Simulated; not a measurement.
# Ga_i (4-fold void) (+1) in a 54-atom cell of GaN (F-43m), part 2 of 2

Aim: the structure, spin and electronic states of Ga_i (4-fold void) in GaN (F-43m) with charge +1. The model is a cell of 54 host atoms with 1 Ga put in.

Plane-wave PAW DFT, r2SCAN and HSE06; relaxation and single points of a defect supercell at fixed charge in a uniform background.

So far: The structure; Relaxation, r2SCAN; Single point on the relaxed structure.

### Step 3. Single point on the relaxed structure (continued)

Level of this step: plane-wave PAW DFT, r2SCAN; single point of a supercell at fixed charge in a uniform background; PAW set soft_1.

From eigenstates.tsv, first k-point; energies on the run's zero. The participation number counts the atoms that a state is spread over, of 55; bands count from 0.

```csv
spin,band,energy (eV),occupation,participation,largest share on,share
both,243,9.019,2.00,30.2,N12,0.05
both,244,9.245,2.00,35.6,N52,0.05
both,245,9.245,2.00,35.7,N48,0.05
both,246,9.709,2.00,33.0,N40,0.05
both,247,9.709,2.00,33.0,N44,0.06
both,248,12.357,2.00,43.5,Ga55,0.05
both,249,13.714,0.00,27.4,Ga55,0.12
both,250,14.054,0.00,36.6,Ga55,0.06
both,251,14.064,0.00,36.7,Ga55,0.06
both,252,14.072,0.00,37.2,Ga55,0.06
both,253,14.530,0.00,47.3,Ga17,0.05
```

Under r2SCAN at the first k-point of a 2×2×2 shifted mesh, the highest filled state is spread over 43 of 55 atoms, and the lowest empty one, 1.36 eV above it, is spread over 27 of 55 atoms.

### Step 4. Levels and charges at this geometry, HSE06

Exact exchange opens the gap and lessens the self-interaction that spreads bound carriers; this run is a single point, since a relaxation would cost many times more. This run also reports how far each state near the gap is spread.

The input, qp1.hybm/input.yaml:

```yaml
crystal:
  checkpoint: "../qp1.relax.run"
  host: checkpoint
total_charge: 1
basis:
  ecutwfc: 420
  xc_grid: 2
hamiltonian:
  xc: hse06
  pseudopotentials: { kind: paw, paw: { folder: soft_1 } }
kpoints:
  mp_grid: { grid: [2, 2, 2], shift: [0.5, 0.5, 0.5] }
scf:
  occupations: { method: fixed }
  max_iter: 60
output:
  forces: true
  charged_corrections:
    epsilon: 6.0
    static_epsilon: 10.56
    defect_position: [0.166667, 0.833333, 0.833333]
  eigenvalues: true
  eigenstates: { localisation: true }
checkpoint:
  write: "../qp1.hybm.run"
  compress: false
  write_wavefunctions: false
  write_every: 100000
```

Run with:

```
> dft run input.yaml --threads 32 --pin off --max-ram 84787MiB --backend cuda --events-out ev --progress --plain --runs-dir out --max-vram 78GiB
```

Numbers of over 12 decimals in the logs are rounded to 6 here.

The program printed:

```text
[...]
davidson cushion auto → on  (no smearing: the cushion is to keep the highest requested band from converging to the state above it; pin scf.eigensolver.cushion to override)
[...]
Crystal: 55 atoms, lattice volume = 614.353 Å³
Basis set: ecut = 420 eV, 12039 PW (Γ), exchange–correlation on 128×128×128 points (8 copies of the dense FFT grid, shifted against one another)
Bands: 304, of which v1, the nominal top of the filled ones, is band 249 counted from 1 (248 counted from 0)
Symmetry: 1 space group operations
[...]
k-points: 4 of 8 (time reversal used)
[...]
SCF iter   1: F=—  HF=-116339.247885 eV  |Δ(HF+E_count)|=         —  Δρ=1.19e-1  dr2=7.27e1  Hψ=3661
[...]
SCF iter   2: F=—  HF=-116323.120988 eV  |Δ(HF+E_count)|=    1.61e1  Δρ=6.31e-2  dr2=1.54e1  Hψ=3267
[...]
SCF 4 converged in 2 iterations: F = -116332.542382 eV  dr2 = 1.90e-8
[...]
hybrid SCF converged: 3 outer / 17 inner (+10 warm-up), last move |dexx| = 1.92e-8 eV, tail = 4.40e-8 eV
Stability not checked: this state was not tested for a lower state beside it, because the functional holds exact exchange (a hybrid, or Hartree-Fock), whose exchange loop this test does not read (fock_operator; see scf.lower_state_search)
Free energy (F): -116332.542382 eV
[...]
Internal energy: -116332.542382 eV  (E = F + TS)
E sigma→0 (E₀):  -116332.542382 eV
Fermi energy:    13.282737 eV
[...]
--- Forces (eV/Å), atoms counted from 1 ---
  atom   1  Ga    -0.02615709    -0.00114949    -0.00118521
  atom   2  N      0.02261732    -0.02040922    -0.01778354
  [... 2 atoms left out ...]
  atom   5  Ga    -0.00841504     0.03406502    -0.01123273
  atom   6  N      0.00232472     0.00717151     0.00108727
  [... 49 more lines of this table ...]
  max |Σ_I F_I| component: 2.54e-5 eV/Å
[...]
E_corr1          = +0.407697  (monopole, q²α_M/2εL)
[...]
--- Band table (eV) ---
[...]
```

Elapsed: 17 s, on 1 × NVIDIA GB200 with 32 threads of Arm Neoverse V2, shared host; peak memory 3.4 GiB.

Under HSE06 at a 2×2×2 shifted mesh the largest force component on this structure is 0.03 eV/Å.

Under HSE06 at the first k-point of a 2×2×2 shifted mesh, the highest filled state is spread over 40 of 55 atoms, and the lowest empty one, 1.56 eV above it, is spread over 31 of 55 atoms.

From the caveats of place-levels on the HSE06 run of this state at a 2×2×2 shifted mesh, each cut to its opening words:

- charge +1: how wide its charge is, is not read beside other atoms or cores, and a band state would take no correction
- charge +1: a band-filling correction moves a carrier to the host's band edge, which changes its energy by -0.148 eV

### Step 5. What came out

| Quantity | Value |
| --- | --- |
| charge | +1 |
| total moment | none, the run has no spin polarisation |
| energy gained in the first finished relaxation of this state as set up | 3.87 eV, from the start as set up |
| largest displacement from the places given at the start (r2SCAN) | 0.21 Å |
| neighbours of Ga55 (r2SCAN) | N 1.96, N 1.96, N 1.96, N 1.97, Ga 2.45, Ga 2.45, Ga 2.46, Ga 2.46, Ga 2.47, Ga 2.47 Å |
| highest filled state at the first k-point (r2SCAN, 2×2×2 shifted mesh) | spread over 43 of 55 atoms |
| lowest empty state at the first k-point (r2SCAN, 2×2×2 shifted mesh) | 1.36 eV above it, spread over 27 of 55 atoms |
| highest filled state at the first k-point (HSE06, 2×2×2 shifted mesh) | spread over 40 of 55 atoms |
| lowest empty state at the first k-point (HSE06, 2×2×2 shifted mesh) | 1.56 eV above it, spread over 31 of 55 atoms |

In words: At charge +1 the cell relaxes by 3.87 eV from its start (a figure that depends in part on that start) in its first finished relaxation; after the last one (r2SCAN) atoms stand up to 0.21 Å from the places given at the start; at the first k-point (r2SCAN, 2×2×2 shifted mesh) the highest filled state is spread over 43 of 55 atoms and the lowest empty one lies 1.36 eV above it. place-levels (HSE06) holds charge +1 at 0 μB, and puts (+2/+1) at 3.18 eV (with band filling) (no change of the lowest state) and (+1/0) at 3.00 eV (with band filling) (no change of the lowest state) above the valence top, with a gap of 3.00 eV. The energy fell by 3.874 eV from the randomly displaced start; against the sites as typed, Ga1 ends farthest off, by 0.21 Å, once the mean shift is taken out. Under r2SCAN at a 2×2×2 shifted mesh, the place-levels run that reads this state adds a band-filling term of -0.40 eV, which it does where it finds carriers beyond a band edge of the host. Under HSE06 at a 2×2×2 shifted mesh, the place-levels run that reads this state adds a band-filling term of -0.15 eV, which it does where it finds carriers beyond a band edge of the host. Limits (r2SCAN results): r2SCAN makes the gap too small and tends to spread out bound carriers.

[Logs are printed without paths, hosts, clocks, repeated set-up lines and the standing remarks that a program may print on its own settings, such as how far it seeks lower states.]

[Hosts, paths, dates, database ids (printed as entryN), source tags and the programs' standing remarks are cut or masked in the printed files.]

[A defect's name tells the site on which it was built; relaxed atoms can leave that site.]

[For some hosts the program warned that the k-mesh of the response run may be too coarse for force constants and the static dielectric constant; such warnings are not shown here.]
